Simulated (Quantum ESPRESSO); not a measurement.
# The (001) face of hcp Zr (6-atom slab): surface electronic structure, part 2 of 5

Wanted: the bands by layer, the work function or ionisation potential, and valence spectra of the (001) face of hcp Zr (6-atom slab).

Quantum ESPRESSO 7.5; DFT, PBEsol, plane waves, ultrasoft GBRV pseudopotentials, scalar-relativistic.

So far. Step 2 (The crystal that the slab is cut from): The run ends at a pressure of -3.27 GPa.

## (3) Relaxing the atoms

System of this step: Zr. The cell holds 6 atoms: 6 Zr. Its edges and angles: a = 3.232 Å, b = 3.232 Å, c = 25.867 Å, α = 90.0°, β = 90.0°, γ = 120.0°. It derives from Zr. How the cell was made: stoichiometric; both faces alike. Regions: L1, 1 atom (1 Zr); L2, 1 atom (1 Zr); L3, 1 atom (1 Zr); mid, 1 atom (1 Zr); rest, 2 atoms (2 Zr). Vacuum lies along c.

Levels and vacuum steps follow bond lengths, so the atoms are relaxed first. 2 atoms are held to stand for the bulk.

relax.in

```
&control
  calculation = 'relax'
  prefix = 'pes'
  outdir = './tmp'
  pseudo_dir = './pp'
  tprnfor = .true.
  nstep = 45
  forc_conv_thr = 0.00117
/
&system
  ibrav = 0
  nat = 6
  ntyp = 1
  ecutwfc = 40.0
  ecutrho = 200.0
  occupations = 'smearing'
  nbnd = 44
  smearing = 'fd'
  degauss = 0.00367
/
&electrons
  conv_thr = 3.6e-08
  mixing_beta = 0.3
  electron_maxstep = 120
  mixing_mode = 'local-TF'
/
&ions
/
ATOMIC_SPECIES
Zr 91.2240 zr_pbesol_v1.uspp.F.UPF
CELL_PARAMETERS angstrom
 3.232000000 0.000000000 0.000000000
 -1.616000000 2.798994105 0.000000000
 0.000000000 0.000000000 25.867500000
ATOMIC_POSITIONS crystal
Zr 0.333333333 0.666666667 0.748719436
Zr 0.666666667 0.333333333 0.649231661
Zr 0.333333333 0.666666667 0.549743887 0 0 0
Zr 0.666666667 0.333333333 0.450256113 0 0 0
Zr 0.333333333 0.666666667 0.350768339
Zr 0.666666667 0.333333333 0.251280564
K_POINTS automatic
12 12 1 0 0 0
```

On the command line:

```
OMP_NUM_THREADS=1 mpirun -n 4 pw.x -nk 4 -in relax.in > relax.out
```

Output:

```text
[banner, memory and clock lines left out]
Program PWSCF v.7.5 starts

          URL

     Message from routine setup:
     using ibrav=0 with symmetry is DISCOURAGED, use correct ibrav instead

     G-vector sticks info

     bravais-lattice index     =            0
     lattice parameter (alat)  =       6.1076  a.u.
     unit-cell volume          =    1579.1537 (a.u.)^3
     number of atoms/cell      =            6
     number of atomic types    =            1
     number of electrons       =        72.00
     number of Kohn-Sham states=           44
     kinetic-energy cutoff     =      40.0000  Ry
     charge density cutoff     =     200.0000  Ry
     scf convergence threshold =      3.6E-08
     mixing beta               =       0.3000
     number of iterations used =            8  local-TF  mixing
     energy convergence thresh.=      1.0E-04
     force convergence thresh. =      1.2E-03
     Exchange-correlation= SLA  PW   PSX  PSC
                           (   1   4  10   8   0   0   0)
     nstep                     =           45

     celldm(1)=   6.107595  celldm(2)=   0.000000  celldm(3)=   0.000000
     celldm(4)=   0.000000  celldm(5)=   0.000000  celldm(6)=   0.000000

     crystal axes: (cart. coord. in units of alat)
               a(1) = (   1.000000   0.000000   0.000000 )
               a(2) = (  -0.500000   0.866025   0.000000 )
               a(3) = (   0.000000   0.000000   8.003558 )

     reciprocal axes: (cart. coord. in units 2 pi/alat)
               b(1) = (  1.000000  0.577350 -0.000000 )
               b(2) = (  0.000000  1.154701  0.000000 )
               b(3) = (  0.000000 -0.000000  0.124944 )

     PseudoPot. # 1 for Zr read from file:
     ./pp/zr_pbesol_v1.uspp.F.UPF
     Pseudo is Ultrasoft + core correction, Zval = 12.0
     Generated by new atomic code, or converted to UPF format
     Using radial grid of  887 points,  6 beta functions with:
                l(1) =   0
                l(2) =   0
                l(3) =   1
                l(4) =   1
                l(5) =   2
                l(6) =   2
     Q(r) pseudized with  6 coefficients,  rinner =    1.200   1.200   1.200
                                                       1.200   1.200

     atomic species   valence    mass     pseudopotential
     Zr               12.00    91.22400     Zr( 1.00)

     12 Sym. Ops., with inversion, found

   Cartesian axes

     site n.     atom                  positions (alat units)
         1        Zr     tau(   1) = (  -0.0000000   0.5773503   5.9924196  )
         2        Zr     tau(   2) = (   0.5000000   0.2886751   5.1961634  )
         3        Zr     tau(   3) = (  -0.0000000   0.5773503   4.3999072  )
         4        Zr     tau(   4) = (   0.5000000   0.2886751   3.6036510  )
         5        Zr     tau(   5) = (  -0.0000000   0.5773503   2.8073948  )
         6        Zr     tau(   6) = (   0.5000000   0.2886751   2.0111386  )

     number of k points=    19  Fermi-Dirac smearing, width (Ry)=  0.0037
                       cart. coord. in units 2pi/alat
        k(    1) = (   0.0000000   0.0000000   0.0000000), wk =   0.0138889
        k(    2) = (   0.0000000   0.0962250   0.0000000), wk =   0.0833333
        k(    3) = (   0.0000000   0.1924501   0.0000000), wk =   0.0833333
        k(    4) = (   0.0000000   0.2886751   0.0000000), wk =   0.0833333
        k(    5) = (   0.0000000   0.3849002   0.0000000), wk =   0.0833333
        k(    6) = (   0.0000000   0.4811252   0.0000000), wk =   0.0833333
        k(    7) = (   0.0000000  -0.5773503   0.0000000), wk =   0.0416667
        k(    8) = (   0.0833333   0.1443376   0.0000000), wk =   0.0833333
        k(    9) = (   0.0833333   0.2405626   0.0000000), wk =   0.1666667
        k(   10) = (   0.0833333   0.3367877   0.0000000), wk =   0.1666667
        k(   11) = (   0.0833333   0.4330127   0.0000000), wk =   0.1666667
        k(   12) = (   0.0833333   0.5292377   0.0000000), wk =   0.1666667
        k(   13) = (   0.1666667   0.2886751   0.0000000), wk =   0.0833333
        k(   14) = (   0.1666667   0.3849002   0.0000000), wk =   0.1666667
        k(   15) = (   0.1666667   0.4811252   0.0000000), wk =   0.1666667
        k(   16) = (   0.1666667   0.5773503   0.0000000), wk =   0.0833333
        k(   17) = (   0.2500000   0.4330127   0.0000000), wk =   0.0833333
        k(   18) = (   0.2500000   0.5292377   0.0000000), wk =   0.1666667
        k(   19) = (   0.3333333   0.5773503   0.0000000), wk =   0.0277778

     Dense  grid:    75443 G-vectors     FFT dimensions: (  27,  27, 225)

     Smooth grid:    54077 G-vectors     FFT dimensions: (  25,  25, 200)

     Check: negative core charge=   -0.000001

     Initial potential from superposition of free atoms

     starting charge      71.9882, renormalised to      72.0000

     negative rho (up, down):  3.518E-01 0.000E+00
     Starting wfcs are   78 randomized atomic wfcs

     per-process dynamical memory:    74.6 Mb

     Self-consistent Calculation

     iteration #  1     ecut=    40.00 Ry     beta= 0.30
     Davidson diagonalization with overlap
     ethr =  1.00E-02,  avg # of iterations =  2.0

     negative rho (up, down):  3.512E-01 0.000E+00

     total energy              =    -594.71325919 Ry
     estimated scf accuracy    <       6.68447932 Ry

     iteration #  2     ecut=    40.00 Ry     beta= 0.30
     Davidson diagonalization with overlap
     ethr =  9.28E-03,  avg # of iterations =  1.0

     negative rho (up, down):  3.510E-01 0.000E+00

     total energy              =    -594.58657434 Ry
     estimated scf accuracy    <       2.58291014 Ry

     iteration #  3     ecut=    40.00 Ry     beta= 0.30
     Davidson diagonalization with overlap
     ethr =  3.59E-03,  avg # of iterations =  1.2

     negative rho (up, down):  3.538E-01 0.000E+00

     total energy              =    -594.61922104 Ry
     estimated scf accuracy    <       0.31103230 Ry

     iteration #  4     ecut=    40.00 Ry     beta= 0.30
     Davidson diagonalization with overlap
     ethr =  4.32E-04,  avg # of iterations =  2.0

     negative rho (up, down):  3.568E-01 0.000E+00

     total energy              =    -594.57570659 Ry
     estimated scf accuracy    <       1.34273285 Ry

     iteration #  5     ecut=    40.00 Ry     beta= 0.30
     Davidson diagonalization with overlap
     ethr =  4.32E-04,  avg # of iterations =  3.6

     negative rho (up, down):  3.556E-01 0.000E+00

     total energy              =    -594.59840008 Ry
     estimated scf accuracy    <       0.69675680 Ry

     iteration #  6     ecut=    40.00 Ry     beta= 0.30
[...]
atom    5 type  1   force =     0.00000000    0.00000000    0.00520955
     atom    6 type  1   force =     0.00000000    0.00000000    0.00307791

     Total force =     0.008557     Total SCF correction =     0.000074
     Energy error            =      1.1E-04 Ry
     Gradient error          =      5.2E-03 Ry/Bohr

     number of scf cycles    =   8
     number of bfgs steps    =   7

     energy             old  =    -594.6400826970 Ry
     energy             new  =    -594.6401882926 Ry

     CASE: energy            _new < energy            _old

     new trust radius        =       0.0103998411 bohr
     new conv_thr            =       0.0000000004 Ry

ATOMIC_POSITIONS (crystal)
Zr               0.3333333330        0.6666666670        0.7440448064
Zr               0.6666666670        0.3333333330        0.6517736147
Zr               0.3333333330        0.6666666670        0.5497438870    0   0   0
Zr               0.6666666670        0.3333333330        0.4502561130    0   0   0
Zr               0.3333333330        0.6666666670        0.3482263853
Zr               0.6666666670        0.3333333330        0.2559551936

     XML data file
     NEW-OLD atomic charge density approx. for the potential

     Check: negative core charge=   -0.000001

[...]
per-process dynamical memory:    96.4 Mb

     Self-consistent Calculation

[...]
total energy              =    -594.64035327 Ry
     estimated scf accuracy    <       0.00000002 Ry

     iteration #  7     ecut=    40.00 Ry     beta= 0.30
     Davidson diagonalization with overlap
     ethr =  2.45E-11,  avg # of iterations =  4.4

[...]
total energy              =    -594.64035327 Ry
     estimated scf accuracy    <          6.1E-09 Ry

     iteration #  8     ecut=    40.00 Ry     beta= 0.30
     Davidson diagonalization with overlap
     ethr =  8.52E-12,  avg # of iterations =  2.7

[...]
total energy              =    -594.64035327 Ry
     estimated scf accuracy    <          1.6E-09 Ry

     iteration #  9     ecut=    40.00 Ry     beta= 0.30
     Davidson diagonalization with overlap
     ethr =  2.19E-12,  avg # of iterations =  2.2

     negative rho (up, down):  3.531E-01 0.000E+00

     total energy              =    -594.64035327 Ry
     estimated scf accuracy    <          9.5E-10 Ry

     iteration # 10     ecut=    40.00 Ry     beta= 0.30
     Davidson diagonalization with overlap
     ethr =  1.32E-12,  avg # of iterations =  2.8

     negative rho (up, down):  3.531E-01 0.000E+00

     total energy              =    -594.64035327 Ry
     estimated scf accuracy    <          5.3E-10 Ry

     iteration # 11     ecut=    40.00 Ry     beta= 0.30
     Davidson diagonalization with overlap
     ethr =  7.31E-13,  avg # of iterations =  2.9

     negative rho (up, down):  3.531E-01 0.000E+00

     End of self-consistent calculation

[...]
k = 0.0000-0.5774 0.0000 (  6756 PWs)   bands (ev):

[...]
k = 0.0833 0.5292 0.0000 (  6757 PWs)   bands (ev):

[...]
7.9865   8.1952   8.2209   8.3077

          k = 0.1667 0.2887 0.0000 (  6728 PWs)   bands (ev):

[...]
7.6244   7.6255   8.1036   8.2193

          k = 0.1667 0.3849 0.0000 (  6747 PWs)   bands (ev):

[...]
7.5376   7.7470   7.7891   7.9058

          k = 0.1667 0.4811 0.0000 (  6764 PWs)   bands (ev):

[...]
7.4946   7.6713   7.7082   8.1641

          k = 0.1667 0.5774 0.0000 (  6760 PWs)   bands (ev):

[...]
7.5086   7.8168   7.8961   8.3843

          k = 0.2500 0.4330 0.0000 (  6762 PWs)   bands (ev):

[...]
7.2241   7.4809   7.6013   8.0407

          k = 0.2500 0.5292 0.0000 (  6776 PWs)   bands (ev):

[...]
-19.9443 -19.9071 -19.8498 -19.8063 -19.7207 -19.6970 -19.6465 -19.6304
     4.7175   4.7362   4.8432   5.0782   5.2001   5.3513   5.4755   5.6604
     5.7160   5.9845   6.1052   6.5298   6.6210   6.8675   6.8943   7.0765
     7.1446   7.2990   7.3561   8.4032

          k = 0.3333 0.5774 0.0000 (  6816 PWs)   bands (ev):

   -42.0015 -42.0015 -41.8022 -41.8022 -41.6738 -41.6738 -20.3489 -20.3489
   -20.3194 -20.3194 -20.2925 -20.2905 -20.1638 -20.1638 -20.1455 -20.0069
   -19.9072 -19.9072 -19.8850 -19.8627 -19.7246 -19.7246 -19.6404 -19.6404
     4.7786   4.9762   5.3026   5.3297   5.3297   5.4282   5.4282   5.6369
     5.6855   5.9121   5.9121   6.7893   6.7893   6.8854   6.8951   6.8964
     6.8964   7.0729   7.0729   8.5314

     the Fermi energy is     6.7723 ev

!    total energy              =    -594.64035328 Ry
     estimated scf accuracy    <          1.4E-10 Ry
     smearing contrib. (-TS)   =      -0.00414697 Ry
     internal energy E=F+TS    =    -594.63620631 Ry

     The total energy is F=E-TS. E is the sum of the following terms:
     one-electron contribution =   -2919.95954014 Ry
     hartree contribution      =    1468.21295887 Ry
     xc contribution           =    -105.74844817 Ry
     ewald contribution        =     962.85882312 Ry

     convergence has been achieved in  11 iterations

     negative rho (up, down):  3.531E-01 0.000E+00

     Forces acting on atoms (cartesian axes, Ry/au):

     atom    1 type  1   force =     0.00000000    0.00000000   -0.00303246
     atom    2 type  1   force =    -0.00000000   -0.00000000   -0.00471875
     atom    3 type  1   force =     0.00000000    0.00000000    0.00038218
     atom    4 type  1   force =    -0.00000000   -0.00000000   -0.00038218
     atom    5 type  1   force =     0.00000000    0.00000000    0.00471875
     atom    6 type  1   force =    -0.00000000   -0.00000000    0.00303246

     Total force =     0.007933     Total SCF correction =     0.000016
     Energy error            =      1.6E-04 Ry
     Gradient error          =      4.7E-03 Ry/Bohr

     number of scf cycles    =   9
     number of bfgs steps    =   8

     energy             old  =    -594.6401882926 Ry
     energy             new  =    -594.6403532813 Ry

     CASE: energy            _new < energy            _old

     new trust radius        =       0.0155997617 bohr
     new conv_thr            =       0.0000000006 Ry

ATOMIC_POSITIONS (crystal)
Zr               0.3333333330        0.6666666670        0.7437256786
Zr               0.6666666670        0.3333333330        0.6514737886
Zr               0.3333333330        0.6666666670        0.5497438870    0   0   0
Zr               0.6666666670        0.3333333330        0.4502561130    0   0   0
Zr               0.3333333330        0.6666666670        0.3485262114
Zr               0.6666666670        0.3333333330        0.2562743214

     XML data file
     NEW-OLD atomic charge density approx. for the potential

     Check: negative core charge=   -0.000001

     negative rho (up, down):  3.531E-01 0.000E+00

     per-process dynamical memory:    96.4 Mb

     Self-consistent Calculation

     iteration #  1     ecut=    40.00 Ry     beta= 0.30
     Davidson diagonalization with overlap
     ethr =  1.00E-06,  avg # of iterations =  5.2

     negative rho (up, down):  3.531E-01 0.000E+00

     total energy              =    -594.64056475 Ry
     estimated scf accuracy    <       0.00212452 Ry

     iteration #  2     ecut=    40.00 Ry     beta= 0.30
     Davidson diagonalization with overlap
     ethr =  2.95E-06,  avg # of iterations =  1.2

     negative rho (up, down):  3.532E-01 0.000E+00

     total energy              =    -594.64056585 Ry
     estimated scf accuracy    <       0.00034605 Ry

     iteration #  3     ecut=    40.00 Ry     beta= 0.30
     Davidson diagonalization with overlap
     ethr =  4.81E-07,  avg # of iterations =  1.0

     negative rho (up, down):  3.532E-01 0.000E+00

     total energy              =    -594.64057388 Ry
     estimated scf accuracy    <       0.00000760
```

It took 27 min on 4 MPI ranks of AMD EPYC (Zen 3), shared host.

Step by step:

```tsv
step	energy less that of the first step (eV)	largest force (eV/Å)
1	0.0000	0.7011
2	-0.0327	0.6456
3	-0.0641	0.5791
4	-0.1015	0.4546
5	-0.1333	0.2210
6	-0.1380	0.1641
7	-0.1392	0.1471
8	-0.1406	0.1339
9	-0.1428	0.1213
10	-0.1459	0.1064
11	-0.1497	0.0870
12	-0.1541	0.0595
13	-0.1577	0.1127
14	-0.1581	0.1407
```

The atoms that moved most (Å):

```tsv
atom	dx	dy	dz	length
Zr1	0.000	0.000	-0.202	0.202
Zr6	0.000	0.000	0.202	0.202
Zr5	0.000	0.000	0.005	0.005
Zr2	0.000	0.000	-0.005	0.005
```

Final coordinates:

```xyz
6
Lattice="3.2320 0.0000 0.0000 -1.6160 2.7990 0.0000 0.0000 0.0000 25.8675" Properties=species:S:1:pos:R:3
Zr    0.0000    1.8660   19.1655
Zr    1.6160    0.9330   16.7885
Zr    0.0000    1.8660   14.2205
Zr    1.6160    0.9330   11.6470
Zr    0.0000    1.8660    9.0790
Zr    1.6160    0.9330    6.7020
```

This step gave:

| Property | Result |
| --- | --- |
| free energy | -8090.5094 eV |
| Fermi energy | 6.748 eV |

The relaxation ends 26 meV an atom lower, with a reported largest force of 0.14 eV/Å.

(Part 2 of 5 ends here.)

[Logs are printed without paths, hosts, clocks, repeated set-up lines and the standing remarks that a program may print on its own settings, such as how far it seeks lower states.]

[Hosts, paths, dates, database ids (printed as entryN), source tags and the programs' standing remarks are cut or masked in the printed files.]

[Maps of the electrostatic potential energy from the unnamed code leave out the sawtooth potential of an applied field or a dipole correction, so their vacuum need not be flat; work functions include it.]
